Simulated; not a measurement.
## Al2O3 (R-3c):Tl_Al, thermodynamic levels from a 80-atom cell

Charge states of Tl_Al in Al2O3 (R-3c), set against the band edges. Model: a cell of 80 host atoms with 1 Al taken out and 1 Tl put in.

Main program and level: unnamed code; place-levels on PBEsol runs: charge-transition levels and formation energies with image-charge correction and potential alignment at the atomic sites; PAW set soft_1.

The experiments to compare with:

“Multi-petahertz electron interference in Cr:Al2O3 solid-state material” (2018, pmc:5906618) quotes from earlier work for Al2O3, alpha (corundum) (high-purity reference sample): band gap (optical band gap of host from absorption) 8.7 eV [literature value quoted for a high-purity sample; optical absorption edge, temperature …].

## Step 1: Set-up

The cell holds 80 atoms: 31 Al, 1 Tl and 48 O. Cell: a = 10.278 Å, b = 10.278 Å, c = 10.278 Å, α = 55.3°, β = 55.3°, γ = 55.3°. It derives from Al2O3 (space group R-3c). Nearest the centre at fractional (0.426, 0.426, 0.426): Tl2 at 0.00 Å, O49 at 1.86 Å, O20 at 1.86 Å, O26 at 1.86 Å, O47 at 1.97 Å, O25 at 1.97 Å, O18 at 1.97 Å, Al1 at 2.66 Å.

Structure file:

```xyz
80
Lattice="4.7733 2.7559 8.6752 -4.7733 2.7559 8.6752 0.0000 -5.5117 8.6752" Properties=species:S:1:pos:R:3 pbc="T T T"
Al    0.0000    0.0000    8.4317
Tl    0.0000    0.0000   11.0876
Al    0.0000    0.0000    1.9253
Al    0.0000    0.0000    4.5811
O     0.9268   -1.3779    5.4220
O     1.6567    0.1137    7.5908
O    -1.6567   -0.1137    5.4220
O     0.7299    1.4916    5.4220
O    -0.7299   -1.4916    7.5908
O    -0.9268    1.3779    7.5908
Al    0.0000   -2.7559   12.7694
Al    0.0000   -2.7559   15.4252
Al    0.0000   -2.7559    6.2629
Al    0.0000   -2.7559    8.9188
O     0.9268   -4.1338    9.7597
O     1.6567   -2.6422   11.9285
O    -1.6567   -2.8696    9.7597
O     0.7299   -1.2642    9.7597
O    -0.7299   -4.2475   11.9285
O    -0.9268   -1.3779   11.9285
Al   -2.3867    1.3779   12.7694
Al   -2.3867    1.3779   15.4252
Al   -2.3867    1.3779    6.2629
Al   -2.3867    1.3779    8.9188
O    -1.4598    0.0000    9.7597
O    -0.7299    1.4916   11.9285
O    -4.0434    1.2642    9.7597
O    -1.6567    2.8696    9.7597
O    -3.1166   -0.1137   11.9285
O    -3.3135    2.7559   11.9285
Al   -2.3867   -1.3779   17.1070
Al   -2.3867   -1.3779   19.7628
Al   -2.3867   -1.3779   10.6005
Al   -2.3867   -1.3779   13.2564
O    -1.4598   -2.7559   14.0973
O    -0.7299   -1.2642   16.2661
O    -4.0434   -1.4916   14.0973
O    -1.6567    0.1137   14.0973
O    -3.1166   -2.8696   16.2661
O    -3.3135    0.0000   16.2661
Al    2.3867    1.3779   12.7694
Al    2.3867    1.3779   15.4252
Al    2.3867    1.3779    6.2629
Al    2.3867    1.3779    8.9188
O     3.3135    0.0000    9.7597
O     4.0434    1.4916   11.9285
O     0.7299    1.2642    9.7597
O     3.1166    2.8696    9.7597
O     1.6567   -0.1137   11.9285
O     1.4598    2.7559   11.9285
Al    2.3867   -1.3779   17.1070
Al    2.3867   -1.3779   19.7628
Al    2.3867   -1.3779   10.6005
Al    2.3867   -1.3779   13.2564
O     3.3135   -2.7559   14.0973
O     4.0434   -1.2642   16.2661
O     0.7299   -1.4916   14.0973
O     3.1166    0.1137   14.0973
O     1.6567   -2.8696   16.2661
O     1.4598    0.0000   16.2661
Al    0.0000    2.7559   17.1070
Al    0.0000    2.7559   19.7628
Al    0.0000    2.7559   10.6005
Al    0.0000    2.7559   13.2564
O     0.9268    1.3779   14.0973
O     1.6567    2.8696   16.2661
O    -1.6567    2.6422   14.0973
O     0.7299    4.2475   14.0973
O    -0.7299    1.2642   16.2661
O    -0.9268    4.1338   16.2661
Al    0.0000    0.0000   21.4446
Al    0.0000    0.0000   24.1004
Al    0.0000    0.0000   14.9382
Al    0.0000    0.0000   17.5940
O     0.9268   -1.3779   18.4349
O     1.6567    0.1137   20.6037
O    -1.6567   -0.1137   18.4349
O     0.7299    1.4916   18.4349
O    -0.7299   -1.4916   20.6037
O    -0.9268    1.3779   20.6037
```

Screening for the image-charge correction: ε∞ = (3.29, 3.29, 3.26), ε0 = (9.66, 9.66, 11.75), from a response run on this crystal (DFPT, PBEsol) at that run's own cell.

The cell's shortest repeat is 9.5 Å.

## Step 2: The runs of each charge state

Levels follow from differences of total energies between charge states, each relaxed by itself.

Random displacements of about 0.05 Å break the site symmetry at the start, so that the relaxation can reach a distorted minimum if there is one. Forces are taken at one point at (¼, ¼, ¼). The cell holds 2 electrons more than the neutral one, with a uniform background that keeps it neutral on the whole.

The sampling was tested on the host first: at the k-points planned (1x1x1 shifted 0.25 0.25 0.25) its energy lies 0.004 eV an atom from the dense-mesh value, under the bound of 0.02 eV set for this test; that bounds the host's error, not the defect's.

One state's input; the others differ in charge, spin, start and seed, and in occupations where the table says so.

Contents of qm2.relax/input.yaml:

```yaml
crystal:
  lattice:
    - [2.38665266, 1.37793456, 4.33762254]
    - [-2.38665266, 1.37793456, 4.33762254]
    - [0.0, -2.75586912, 4.33762254]
  atoms:
    - { symbol: Al, position: [0.6479532, 0.6479532, 0.6479532] }
    - { symbol: Al, position: [0.8520468, 0.8520468, 0.8520468] }
    - { symbol: Al, position: [0.1479532, 0.1479532, 0.1479532] }
    - { symbol: Al, position: [0.3520468, 0.3520468, 0.3520468] }
    - { symbol: O, position: [0.44416831, 0.05583169, 0.75] }
    - { symbol: O, position: [0.94416831, 0.25, 0.55583169] }
    - { symbol: O, position: [0.05583169, 0.75, 0.44416831] }
    - { symbol: O, position: [0.75, 0.44416831, 0.05583169] }
    - { symbol: O, position: [0.25, 0.55583169, 0.94416831] }
    - { symbol: O, position: [0.55583169, 0.94416831, 0.25] }
  supercell: [2, 2, 2]
  defects: [{ substitution: { at: 1, symbol: Tl } }]
total_charge: -2
basis:
  ecutwfc: 420
  xc_grid: 2
hamiltonian:
  xc: pbesol
  pseudopotentials: { kind: paw, paw: { folder: soft_1 }, xc_functional: pbe }
kpoints:
  mp_grid: { grid: [1, 1, 1], shift: [0.25, 0.25, 0.25] }
scf:
  occupations: { method: fixed }
  max_iter: 100
output:
  forces: true
  charged_corrections: { epsilon: [3.29, 3.29, 3.26], static_epsilon: [9.66, 9.66, 11.75] }
relax:
  f_tol: 0.02
  max_steps: 80
  random_displacement: { amplitude: 0.05, seed: 5009 }
checkpoint:
  write: "../qm2.relax.run"
  compress: false
  write_wavefunctions: true
  write_every: 100000
```

The run is started by

```
$ dft run input.yaml --threads 4 --pin off --max-ram 7536MiB --backend cpu --events-out ev --progress --plain --runs-dir out
```

Defect states can disperse in a cell of this size, so the energy is taken again at a 2×2×2 shifted mesh, on the relaxed structure.

The run of this state that the levels use, under PBEsol:

Contents of qm2.point/input.yaml:

```yaml
crystal:
  checkpoint: "../qm2.relax.run"
  host: checkpoint
total_charge: -2
basis:
  ecutwfc: 420
  xc_grid: 2
hamiltonian:
  xc: pbesol
  pseudopotentials: { kind: paw, paw: { folder: soft_1 }, xc_functional: pbe }
kpoints:
  mp_grid: { grid: [2, 2, 2], shift: [0.5, 0.5, 0.5] }
scf:
  occupations: { method: fermi_dirac, width: 0.01 }
  max_iter: 100
output:
  forces: true
  eigenvalues: true
  charged_corrections:
    epsilon: [3.29, 3.29, 3.26]
    static_epsilon: [9.66, 9.66, 11.75]
    defect_position: [0.426023, 0.426023, 0.426023]
  eigenstates: { localisation: true }
  populations: true
  band_densities: [{ bands: [v1, v1] }, { bands: [c1, c1] }]
  write_density: true
  write_potential: true
  volumetric_format: npy
  elf: true
checkpoint:
  read: "../qm2.relax.run"
  write: "../qm2.point.run"
  compress: false
  write_wavefunctions: false
  write_every: 100000
```

Relaxations under PBEsol at one point at (¼, ¼, ¼); times on 4 threads of Arm Neoverse V1, shared host:

| charge | moment (μB) | occupations | outcome | steps | largest displacement against the far atoms (Å) | time |
| --- | --- | --- | --- | --- | --- | --- |
| −2 | 0 | fixed | converged | 8 | 0.58 | 73 s |
| −1 | 1 | fixed | converged | 7 | 0.46 | 2.1 min |
| 0 | 0 | fixed | converged | 6 | 0.30 | 54 s |
| 0 | 2 | fixed | converged | 7 | 0.42 | 3.2 min |
| +1 | 1 | fixed | converged | 6 | 0.28 | 2.6 min |
| +1 | 3 | fixed | converged | 7 | 0.43 | 2.5 min |

Single points under PBEsol at a 2×2×2 shifted mesh; times on 4 threads of Arm Neoverse V1, shared host:

| charge | moment (μB) | occupations | outcome | time |
| --- | --- | --- | --- | --- |
| −2 | 0 | fermi-dirac | converged | 37 s |
| −1 | 1 | fermi-dirac | converged | 2.5 min |
| 0 | 0 | fermi-dirac | converged | 69 s |
| 0 | 2 | fermi-dirac | converged | 2.7 min |
| +1 | 1 | fermi-dirac | converged | 2.7 min |
| +1 | 3 | fermi-dirac | converged | 2.9 min |

Distances (Å) from Tl2 to the nearest atoms after relaxation with PBEsol:

| charge | moment (μB) | 1. | 2. | 3. | 4. | 5. | 6. |
| --- | --- | --- | --- | --- | --- | --- | --- |
| −2 | 0 | O 2.21 | O 2.21 | O 2.21 | O 2.58 | O 2.58 | O 2.58 |
| −1 | 1 | O 2.12 | O 2.12 | O 2.12 | O 2.46 | O 2.46 | O 2.46 |
| 0 | 0 | O 2.05 | O 2.05 | O 2.05 | O 2.30 | O 2.30 | O 2.30 |
| 0 | 2 | O 2.14 | O 2.14 | O 2.14 | O 2.40 | O 2.40 | O 2.40 |
| +1 | 1 | O 2.05 | O 2.05 | O 2.05 | O 2.26 | O 2.26 | O 2.26 |
| +1 | 3 | O 2.17 | O 2.17 | O 2.17 | O 2.35 | O 2.35 | O 2.35 |

(Part 1 of 2 ends here.)

[Logs are printed without paths, hosts, clocks, repeated set-up lines and the standing remarks that a program may print on its own settings, such as how far it seeks lower states.]

[Hosts, paths, dates, database ids (printed as entryN), source tags and the programs' standing remarks are cut or masked in the printed files.]

[Where a table of states has a column of steps, it counts the stored structures, which are thinned; the runs took as many ionic steps or more.]

[A defect's name tells the site on which it was built; relaxed atoms can leave that site.]

[For some hosts the program warned that the k-mesh of the response run may be too coarse for force constants and the static dielectric constant; such warnings are not shown here.]
